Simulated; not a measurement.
# Magnetic state of BaMn2Bi2 from several starts, part 2 of 2

A self-consistent run ends on one state, which hangs on the start. Several orders of BaMn2Bi2 are therefore started and their energies compared.

Plane-wave spin-polarised DFT; first run at PBEsol; each input names its own settings.

So far, largest site moment (μB): step 2 (start 1: ferro ++) 3.87; step 3 (antiferromagnetic, start moments [0.0, 3.5, -3.5, 0.0, 0.0] μB …) 3.89.

In doubt: couplings from runs with rigid moments are approximate, which bears on exchange couplings and what follows from them.

### Step 4. Start 3: antiferro q=(0,1/2,0) +−+−

Level of this step: PBEsol; plane-wave spin-polarised DFT, collinear, PAW, self-consistent single point; PAW set soft_1.

Wavevectors q are in fractions of the reciprocal vectors of the first cell as typed.

This order needs a doubled cell of 10 atoms.

Input file input.yaml:

```yaml
crystal:
  lattice:
    - [-2.2462852742, 2.2462852742, 7.2781801451]
    - [4.4925705484, -4.4925705484, 14.5563602902]
    - [2.2462852742, 2.2462852742, -7.2781801451]
  atoms:
    - { symbol: Ba, position: [0.0, 0.0, 0.0] }
    - { symbol: Ba, position: [0.0, 0.5, 0.0] }
    - { symbol: Mn, position: [0.25, 0.375, 0.5], spin: 3.5 }
    - { symbol: Mn, position: [0.25, 0.875, 0.5], spin: -3.5 }
    - { symbol: Mn, position: [0.75, 0.125, 0.5], spin: 3.5 }
    - { symbol: Mn, position: [0.75, 0.625, 0.5], spin: -3.5 }
    - { symbol: Bi, position: [0.366788, 0.183394, 0.0] }
    - { symbol: Bi, position: [0.366788, 0.683394, 0.0] }
    - { symbol: Bi, position: [0.633212, 0.316606, 0.0] }
    - { symbol: Bi, position: [0.633212, 0.816606, 0.0] }
magnetization:
  spin_polarized: true
kpoints:
  mp_grid: { grid: [12, 6, 12] }
hamiltonian:
  xc: pbesol
  pseudopotentials: { kind: paw, paw: { folder: soft_1 }, xc_functional: pbe }
scf:
  occupations: { method: fermi_dirac, width: 0.1 }
  lower_state_search: "off"
checkpoint:
  write: ground.run
  compress: false
  write_wavefunctions: false
  write_every: 100000
```

Started as:

```
dft run input.yaml --threads 4 --pin off --max-ram 8192MiB --backend cpu --events-out ev --progress --plain --runs-dir out
```

Numbers of over 12 decimals in the logs are rounded to 6 here.

The log of the run:

```text
[...]
Crystal: 10 atoms, lattice volume = 293.794 Å³
Basis set: ecut = 420 eV, 5729 PW (Γ), FFT grids on a1+a3, a2+2a3, a3
Bands: 93, of which v1, the nominal top of the filled ones, is band 70 counted from 1 (69 counted from 0)
Symmetry: 4 space group operations
[...]
k-points: 242 of 864
[...]
Starting moments: Σ|m| = 14 μB on 4 of 10 sites
[...]
Free energy (F): -76179.200046 eV
[...]
Internal energy: -76179.021579 eV  (E = F + TS)
E sigma→0 (E₀):  -76179.110813 eV
Entropy (-TS):   -0.178467 eV (-17.847 meV/atom)
Fermi energy:    10.216404 eV
[...]
[key lines of the parts left out:]
SCF converged after 15 iterations
Magnetization: 0.0000 μB (70.0000 up, 70.0000 down)
```

Run time: 2.5 min. Hardware: 4 threads of Arm Neoverse V2, shared host; peak memory 6 GiB; 10 min of CPU time.

Site moment by atom:

```tsv
atom	site moment (μB)
Ba1	0.00
Ba2	0.00
Mn3	3.87
Mn4	-3.87
Mn5	3.87
Mn6	-3.87
Bi7	-0.01
Bi8	0.01
Bi9	-0.01
Bi10	0.01
```

The run ends antiferromagnetic, with moments up to 3.87 μB, 48.0 meV an atom below the first run in free energy.

### Step 5. Start 4: antiferro q=(0,0,1/2) +−+−

The density is converged from the given moments; the state reached depends on that start.

This order needs a doubled cell of 10 atoms.

This run holds the same structure in another cell (b 15.883 → 7.941 Å, c 7.941 → 15.883 Å).

input.yaml, the sections that differ from step 4:

```yaml
crystal:
  lattice:
    - [-2.2462852742, 2.2462852742, 7.2781801451]
    - [2.2462852742, -2.2462852742, 7.2781801451]
    - [4.4925705484, 4.4925705484, -14.5563602902]
  atoms:
    - { symbol: Ba, position: [0.0, 0.0, 0.0] }
    - { symbol: Ba, position: [0.0, 0.0, 0.5] }
    - { symbol: Mn, position: [0.25, 0.75, 0.25], spin: 3.5 }
    - { symbol: Mn, position: [0.25, 0.75, 0.75], spin: -3.5 }
    - { symbol: Mn, position: [0.75, 0.25, 0.25], spin: 3.5 }
    - { symbol: Mn, position: [0.75, 0.25, 0.75], spin: -3.5 }
    - { symbol: Bi, position: [0.366788, 0.366788, 0.0] }
    - { symbol: Bi, position: [0.366788, 0.366788, 0.5] }
    - { symbol: Bi, position: [0.633212, 0.633212, 0.0] }
    - { symbol: Bi, position: [0.633212, 0.633212, 0.5] }
kpoints:
  mp_grid: { grid: [12, 12, 6] }
# magnetization, hamiltonian, scf, checkpoint: as in step 4
```

The log of the run:

```text
[...]
Crystal: 10 atoms, lattice volume = 293.794 Å³
Basis set: ecut = 420 eV, 5719 PW (Γ)
Bands: 93, of which v1, the nominal top of the filled ones, is band 70 counted from 1 (69 counted from 0)
Symmetry: 8 space group operations
[...]
k-points: 154 of 864
[...]
Starting moments: Σ|m| = 14 μB on 4 of 10 sites
[...]
Free energy (F): -76179.267884 eV
[...]
Internal energy: -76179.159975 eV  (E = F + TS)
E sigma→0 (E₀):  -76179.213930 eV
Entropy (-TS):   -0.107909 eV (-10.791 meV/atom)
Fermi energy:    10.185617 eV
[...]
[key lines of the parts left out:]
SCF converged after 14 iterations
Magnetization: 0.0000 μB (70.0000 up, 70.0000 down)
```

The job ended after 81 s (4 threads; peak memory 4.3 GiB; 5.4 min of CPU time).

The run ends antiferromagnetic, with moments up to 3.88 μB, 54.8 meV an atom below the first run in free energy.

### Step 6. Energies of the orders

Lowest of the starts tried; no proof of the ground state. Ranking, by row:

```tsv
typed order	final state	order kept	energy over the lowest (meV an atom)	energy (meV a magnetic atom)	largest moment (μB)	net moment (μB a cell)	atoms
antiferro +-	antiferromagnetic	yes	0	0	3.888	0	5
antiferro q=(0,0,1/2) +-+-	antiferromagnetic	yes	40.89	102.2	3.881	0	10
antiferro q=(0,1/2,0) +-+-	antiferromagnetic	yes	47.68	119.2	3.873	0	10
ferro ++	ferromagnetic	yes	95.65	239.1	3.865	8.173	5
```

### Step 7. Do the couplings give these energies?

Couplings from a run on the lowest state (rigid moments), for some of the shells:

```tsv
pair	distance (Å)	mean J (meV)	range within the shell (meV)
Mn–Mn	3.18	-35.1	0
Mn–Mn	4.49	-9.09	0
Mn–Mn	6.35	0.544	0
Mn–Mn	7.10	0.887	0
Mn–Mn	7.28	-3.39	0
Mn–Mn	7.94	0.180	0
Mn–Mn	8.55	0.0504	0.53
Mn–Mn	8.99	0.414	0
```

With E = −Σ J e·e over ordered pairs, summed pair by pair out to 11.56 Å, the orders cost (meV a magnetic atom):

```tsv
typed order	self-consistent	from the couplings
antiferro +-	0.0	0.0
antiferro q=(0,0,1/2) +-+-	102.2	73.2
antiferro q=(0,1/2,0) +-+-	119.2	109.7
ferro ++	239.1	275.1
```

### Step 8. Outcome

```json
{
 "lowest state found": "antiferromagnetic (typed antiferro +−)",
 "largest site moment in that state": "3.89 μB",
 "net moment a cell in that state": "0 μB",
 "next state": "antiferromagnetic, 102 meV a magnetic atom higher"
}
```

**Reading.** Of the runs that finished, the antiferromagnetic state from the start «antiferro +−» lies lowest, with moments up to 3.89 μB, 102 meV a magnetic atom below the next, another antiferromagnetic state. The moments on Mn change by no more than 1 % between the orders, so they keep their size. The couplings rank the orders as the self-consistent runs do; the largest miss is 36.0 meV, on an order at 239 meV.

What this leaves open: Only free energies at a smearing of 0.1 eV are compared; with states at the Fermi level the differences shift at zero width. Only the starts of this study were tried, which is no proof of the ground state: further patterns and wavevectors are not in the ranking. The cell is a computed entry of a database, at its computed volume; whether it is the phase that this substance takes at low temperature was not checked, so the results belong to this structure alone. The program's own search for lower states was off in the run that this rests on.

[Logs and program files are shortened in this print: banners, set-up blocks, solver, clock and traceback lines can be left out without a mark of their own.]

[Logs are printed without paths, hosts, clocks, repeated set-up lines and the standing remarks that a program may print on its own settings, such as how far it seeks lower states.]

[Hosts, paths, dates, database ids (printed as entryN), source tags and the programs' standing remarks are cut or masked in the printed files.]

[Where a cell is said to come from a database of computed structures, the database is the Materials Project.]
